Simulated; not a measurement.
# Angle-resolved view of bilayer ZrBr

How far below the vacuum do the levels of bilayer ZrBr lie, and where along the normal do they sit?

Calculated with an electronic-structure code; DFT, r2SCAN, plane-wave PAW, default files, scalar-relativistic, in the first sound run; inputs show where later runs differ.

### 1. The structure

The structure is monoclinic, space group C2/m (No. 12). Conventional cell: a = 6.109 Å, b = 3.543 Å, c = 10.037 Å, α = 90.00°, β = 105.62°, γ = 90.00°. Nearest to Zr lie 3 Br at 2.78 Å and 3 Zr at 3.10 Å. Br has 3 Zr at 2.78 Å nearest. Farther neighbours and most contacts between anions are not listed.

### 2. The crystal that the slab is cut from

The crystal itself, as given and without relaxation, is the reference for what the surface changes.

The input, input.yaml:

```yaml
crystal:
  lattice:
    - [3.054612485, -1.77166012, 0.0]
    - [3.054612485, 1.77166012, 0.0]
    - [-2.7029504282, 0.0, 9.6659603873]
  atoms:
    - { symbol: Zr, position: [0.27940164, 0.27940164, 0.37932237] }
    - { symbol: Zr, position: [0.72059836, 0.72059836, 0.62067763] }
    - { symbol: Br, position: [0.85905967, 0.85905967, 0.18439608] }
    - { symbol: Br, position: [0.14094033, 0.14094033, 0.81560392] }
kpoints:
  mp_grid: { grid: [14, 14, 4] }
scf:
  occupations: { method: fermi_dirac, width: 0.05 }
  n_extra_bands: 12
hamiltonian:
  xc: r2scan
  pseudopotentials: { kind: paw }
output:
  forces: true
  stress: true
  efg: { contact_densities: true }
  dos:
    projected: true
    de: 0.05
    e_range: [-30, 12]
    nscf_kmesh: { grid: [18, 18, 6] }
```

Launch:

```sh
dft run input.yaml --threads 4 --pin off --max-ram 8192MiB --backend cpu --events-out ev --progress --plain --runs-dir out
```

Numbers of over 12 decimals in the logs are rounded to 6 here.

Output:

```text
scf.n_extra_bands = 12 over 19 filled bands (N_el = 38.0): the run solves 31 bands
Zr: output.efg is read without spin–orbit coupling, which moves field gradients at and beside such atoms by some per cent and up to a factor of two; PAW files take it under magnetization.noncollinear and magnetization.spin_orbit
Engine: dft, aarch64-unknown-linux-gnu
Pseudopotentials: kind: paw
Pseudopotential: Zr, paw, valence charge 12, recommended cutoff 500 eV (meta_gga), Zr.paw
Pseudopotential: Br, paw, valence charge 7, recommended cutoff 500 eV (meta_gga), Br.paw
Functional definition: r2SCAN
  parameter k0 = 0.174
  parameter k1 = 0.065
  parameter a1 = 4.9479
  exchange = r2scan_x(k0 = k0, k1 = k1, a1 = a1)
  correlation = r2scan_c
Crystal: 4 atoms, lattice volume = 104.619 Å³
Basis set: ecut = 500 eV, 2677 PW (Γ), exchange–correlation on 108×108×300 points (64 copies of the dense FFT grid, shifted against one another)
Bands: 31, of which v1, the nominal top of the filled ones, is band 19 counted from 1 (18 counted from 0)
Symmetry: 4 space group operations
Space group: C2/m (ITA 12), of the structure as read, at distance tolerance 4.7e-5 Å
k-points: 219 of 784
Non-local potential: Zr, projectors of the file, l = 0: 3, l = 1: 2, l = 2: 2, l = 3: 2
Non-local potential: Br, projectors of the file, l = 0: 2, l = 1: 2, l = 2: 2
PAW form: soft (Blöchl's): semilocal exchange-correlation on the pseudo side does not see the compensation charge
PAW frozen core: Zr, regenerated for the run's functional (the file was generated under x = pbe(κ = 0.804, μ = 0.219515), c = pbe(β = 0.066725))
PAW frozen core: Br, regenerated for the run's functional (the file was generated under x = pbe(κ = 0.804, μ = 0.219515), c = pbe(β = 0.066725))
PAW one-centre angular grid: Zr, 590 points (default); XC on 160 Gauss nodes
PAW one-centre angular grid: Br, 302 points (default); XC on 160 Gauss nodes
Initial density: superposition of atomic densities (neutral atoms: chi_scale 0, normalization atom), corrected by the library's trained network
Initial wavefunctions: pseudopotential atomic-orbital guess
Functional: x = r2scan, c = r2scan; τ floored in thin density (d = 2e-4 eV/Å³)
SCF iter   1: F=—  HF=-13980.423068 eV  |F-HF|=—  |Δ(HF+E_count)|=         —  Δρ=7.00e-3  dr2=9.86e-2  dr2_τ=2.48e-2  ethr=1.77e-3  ⟨swp⟩=6.0  Hψ=34417  notcnv=0  defer=110
preconditioner: auto → LDOS  [metal: Δε(μ)=0.109 eV  Ē_g=8.098 eV  σ=0.050 eV  W_gap=0.49  n_scr=28 (ndim 8)  ℏωp=15.4 eV  f_vac=0.055  D(μ)=0.60/eV (n_scr^D=2)  β→1.0]
SCF iter   2: F=—  HF=-13980.561781 eV  |F-HF|=—  |Δ(HF+E_count)|=   1.39e-1  Δρ=7.74e-3  dr2=3.71e-1  dr2_τ=1.03e-2  ethr=2.59e-4  ⟨swp⟩=3.1  Hψ=15721  notcnv=0  defer=750  recentre
SCF iter   3: F=—  HF=-13980.497736 eV  |F-HF|=—  |Δ(HF+E_count)|=   6.40e-2  Δρ=3.02e-3  dr2=2.86e-2  dr2_τ=3.34e-4  ethr=2.59e-4  ⟨swp⟩=3.0  Hψ=11238  notcnv=0  defer=750
SCF iter   4: F=—  HF=-13980.495182 eV  |F-HF|=—  |Δ(HF+E_count)|=   2.55e-3  Δρ=5.11e-4  dr2=1.38e-4  dr2_τ=2.39e-5  ethr=7.53e-5  ⟨swp⟩=2.1  Hψ=10020  notcnv=0  defer=734
SCF iter   5: F=—  HF=-13980.495336 eV  |F-HF|=—  |Δ(HF+E_count)|=   1.54e-4  Δρ=8.51e-5  dr2=1.48e-5  dr2_τ=1.96e-6  ethr=3.63e-7  ⟨swp⟩=2.0  Hψ=9795  notcnv=0  defer=734
SCF iter   6: F=—  HF=-13980.495337 eV  |F-HF|=—  |Δ(HF+E_count)|=   6.49e-7  Δρ=3.06e-5  dr2=7.49e-7  dr2_τ=4.54e-8  ethr=3.91e-8  ⟨swp⟩=2.0  Hψ=7930  notcnv=0  defer=734
SCF iter   7: F=—  HF=-13980.495338 eV  |F-HF|=—  |Δ(HF+E_count)|=   6.65e-7  Δρ=6.88e-6  dr2=1.47e-7  dr2_τ=8.93e-9  ethr=2.63e-10  ⟨swp⟩=11.1  Hψ=34923  notcnv=0
SCF iter   8: F=-13980.495338 eV  HF=-13980.495338 eV  |F-HF|=1.43e-8  |Δ(HF+E_count)|=   1.03e-8  Δρ=2.47e-6  dr2=2.12e-8  dr2_τ=7.53e-10  ethr=2.63e-10  ⟨swp⟩=4.3  Hψ=18119  notcnv=0
SCF 1 converged in 8 iterations: F = -13980.495338 eV  dr2 = 2.12e-8
  greatest PAW one-centre occupation: 0.989 electrons in one spin orbital (limit 2), on the Zr atom at site 1 (counted from 0), in its partial waves of l = 0
NSCF: frozen V_eff on 524 k-points
SCF converged after 8 iterations
Free energy (F): -13980.495338 eV
Harris-Foulkes:  -13980.495338 eV  (|F-HF|=1.43e-8)
Internal energy: -13980.490097 eV  (E = F + TS)
E sigma→0 (E₀):  -13980.492717 eV
Entropy (-TS):   -0.005241 eV (-1.310 meV/atom)
Fermi energy:    9.808789 eV
--- Per-component energies (eV) ---
  E_band       = -328.433835
  E_kinetic    = 930.844442
  E_local      = -2736.973164  (includes V_loc(G=0)·N_el)
  E_nonlocal   = 298.712701
  E_hartree    = 987.951427
  E_xc         = -812.800029
  E_vxc        = -649.810810  (∫ρ·V_xc dr)
  E_paw        = -10482.072905  (= ΣΔE_a)
  E_vpaw       = -182.734501  (= ΣTr[D̂ρ^β])
  E_aug_tail   = 0.000018  (compensation charges beyond the density's cutoff)
  E_vtau       = 35.617458  (kinetic-family band-sum trace: ∫τ·v_τ [+ j·A + Jᵃ·Aᵃ] dr)
  E_ewald      = -2165.506716
  E_core_change = -0.645871  (= ΣΔE_core)
  E_smearing   = -0.005241  (= −TS)
  E_closure    = 0.000000  (closes the sum)
  Σ components = -13980.495338   (vs F -13980.495338, Δ=0.00e0)
--- Forces (eV/Å), atoms counted from 1 ---
  atom   1  Zr     0.00528457     0.00000000    -0.02781577
  atom   2  Zr    -0.00528457    -0.00000000     0.02781577
  atom   3  Br     0.00697240     0.00000000     0.01347592
  atom   4  Br    -0.00697240    -0.00000000    -0.01347592
  max |Σ_I F_I| component: 5.20e-18 eV/Å
--- Stress (GPa, compression-positive) ---
       -0.014872       0.000000       0.010555
        0.000000      -0.028764       0.000000
        0.010555       0.000000       0.110275
  P = ⅓ Tr σ = 0.0222 GPa (0.222 kbar)
--- PAW observables at the nuclei: V_zz in 10²¹ V/m², potentials from the cell's mean, atoms counted from 1 ---
  atom   1  Zr V_zz =    -1.361405   η = 0.0693   by run symmetry: allowed
            electrostatic potential = -5922.437117 V   contact ρ = 490163.269496 e/Å³
  atom   2  Zr V_zz =    -1.361405   η = 0.0693   by run symmetry: allowed
            electrostatic potential = -5922.437117 V   contact ρ = 490163.269496 e/Å³
  atom   3  Br V_zz =    +4.488484   η = 0.0611   by run symmetry: allowed
            electrostatic potential = -4909.831896 V   contact ρ = 293000.097795 e/Å³
  atom   4  Br V_zz =    +4.488484   η = 0.0611   by run symmetry: allowed
            electrostatic potential = -4909.831896 V   contact ρ = 293000.097795 e/Å³
--- Band table (eV; the first three rows and the last of 219) ---
  k-point 0: bands = [... 15 lower, 5.8625, 6.8280, 7.9835, 9.8753, 9.9286, 10.4359, 10.4914, 10.5542, ... 8 higher]
  k-point 1: bands = [... 15 lower, 5.8589, 7.0356, 7.8688, 9.8691, 9.9282, 10.4575, 10.4872, 10.5679, ... 8 higher]
  k-point 2: bands = [... 15 lower, 5.8653, 7.3418, 7.6493, 9.8633, 9.9278, 10.4789, 10.4820, 10.5843, ... 8 higher]
  k-point 218: bands = [... 15 lower, 5.0453, 7.4383, 8.3175, 8.3538, 9.9488, 10.5630, 12.8739, 12.9056, ... 8 higher]
```

The job ended after 55 s (4 threads of Arm Neoverse V1, shared host; peak memory 1.3 GiB).

In the SCF lines HF is the Harris–Foulkes energy and dr2 the Hartree energy of the density residual, in eV; the loop may stop once dr2 is under the threshold and the program's other checks hold. Hψ counts applications of the Hamiltonian.

This step gave:

* free energy: -13980.4953 eV
* energy at zero smearing: -13980.4927 eV
* smearing term TS: 0.005241 eV
* Fermi energy: 9.809 eV
* symmetry operations: 4
* pressure: 0.02221 GPa
* zero of energy: Fermi level
* share of occupied states in no projected shell: 0.0084 of the occupied states in the window
* DOS at the Fermi level: 0.2786 states/eV/cell

Maxima picked by a test of local sharpness, so broad peaks and shoulders can be missing; peaks within 0.45 eV of a curve's cut are left out. Valence peaks, by row:

```tsv
photon energy (eV)	binding energy (eV)	height (% of the maximum within 13 eV)	main shell	its share (%)
21.2	6.65	68.39	Br 4p	83.63
21.2	5.7	100	Br 4p	81.31
21.2	1.5	99.37	Zr 4d	93.82
100	28.8	266.7	Zr 4p	99.26
100	17.65	129.2	Br 4s	95.89
100	6.65	68.79	Br 4p	84.91
100	5.7	100	Br 4p	83.05
100	1.5	62.18	Zr 4d	81.64
1487	28.8	372.9	Zr 4p	99.59
1487	17.65	81.73	Br 4s	94.75
1487	6.65	69.18	Br 4p	89.46
1487	5.7	100	Br 4p	88
1487	1.5	48.68	Zr 4d	80.26
5950	28.8	460.2	Zr 4p	99.59
5950	17.65	179	Br 4s	97.69
5950	6.6	69.28	Br 4p	89.38
5950	5.75	100	Br 4p	88.12
5950	2.3	26.69	Br 4p	35.01
5950	1.5	25.25	Zr 4d	47.31
8048	28.8	471.1	Zr 4p	99.54
8048	17.65	220.9	Br 4s	97.98
8048	5.75	100	Br 4p	86.46
8048	2.3	26.88	Zr 5s	36.42
8048	1.5	23.75	Zr 4d	37.8
```

The spectra weight each projected shell by its atomic cross section (Dirac–Hartree–Slater) and angular factor, for unpolarised light with the analyser at 60° from the beam. Broadening, on top of any smearing of the DOS itself: a Gaussian of 0.45 eV and a Lorentzian of 0.2 eV plus 0.03 times the binding energy (full widths), Fermi edge at 300 K. Curves are cut 10 eV under the photon energy, above any shell that the free atom's threshold puts out of reach, or at the lower edge of the window: 11.2 eV at 21.2 eV, 30 eV at 100 eV, 30 eV at 1486.7 eV, 30 eV at 5950 eV and 30 eV at 8047.8 eV. Dipole terms alone, which is rough above 3 keV; no background, satellites or final-state effects.

Share of each shell in the spectrum's area (%), by photon energy:

```tsv
shell	21.2 eV	100 eV	1486.7 eV	5950 eV	8047.8 eV
Zr 5s	0.1	1.7	0.8	1.6	1.9
Zr 4p	0.0	44.8	57.8	57.8	55.8
Zr 4d	46.8	11.1	7.9	1.9	1.4
Br 4s	0.0	19.6	11.3	20.6	24.1
Br 4p	53.1	22.7	22.1	18.0	16.7
```

The DOS rests on a finite mesh, so a small value at the Fermi level is uncertain. At the Fermi level the DOS is 0.28 states/eV a cell, and on the broadened curves Zr 4d holds 95 % of the total there.

(Continued in part 2 of 4.)

[Logs are printed without paths, hosts, clocks, repeated set-up lines and the standing remarks that a program may print on its own settings, such as how far it seeks lower states.]

[Hosts, paths, dates, database ids (printed as entryN), source tags and the programs' standing remarks are cut or masked in the printed files.]

[Maps of the electrostatic potential energy from the program leave out the sawtooth potential of an applied field or a dipole correction, so their vacuum need not be flat; work functions include it.]
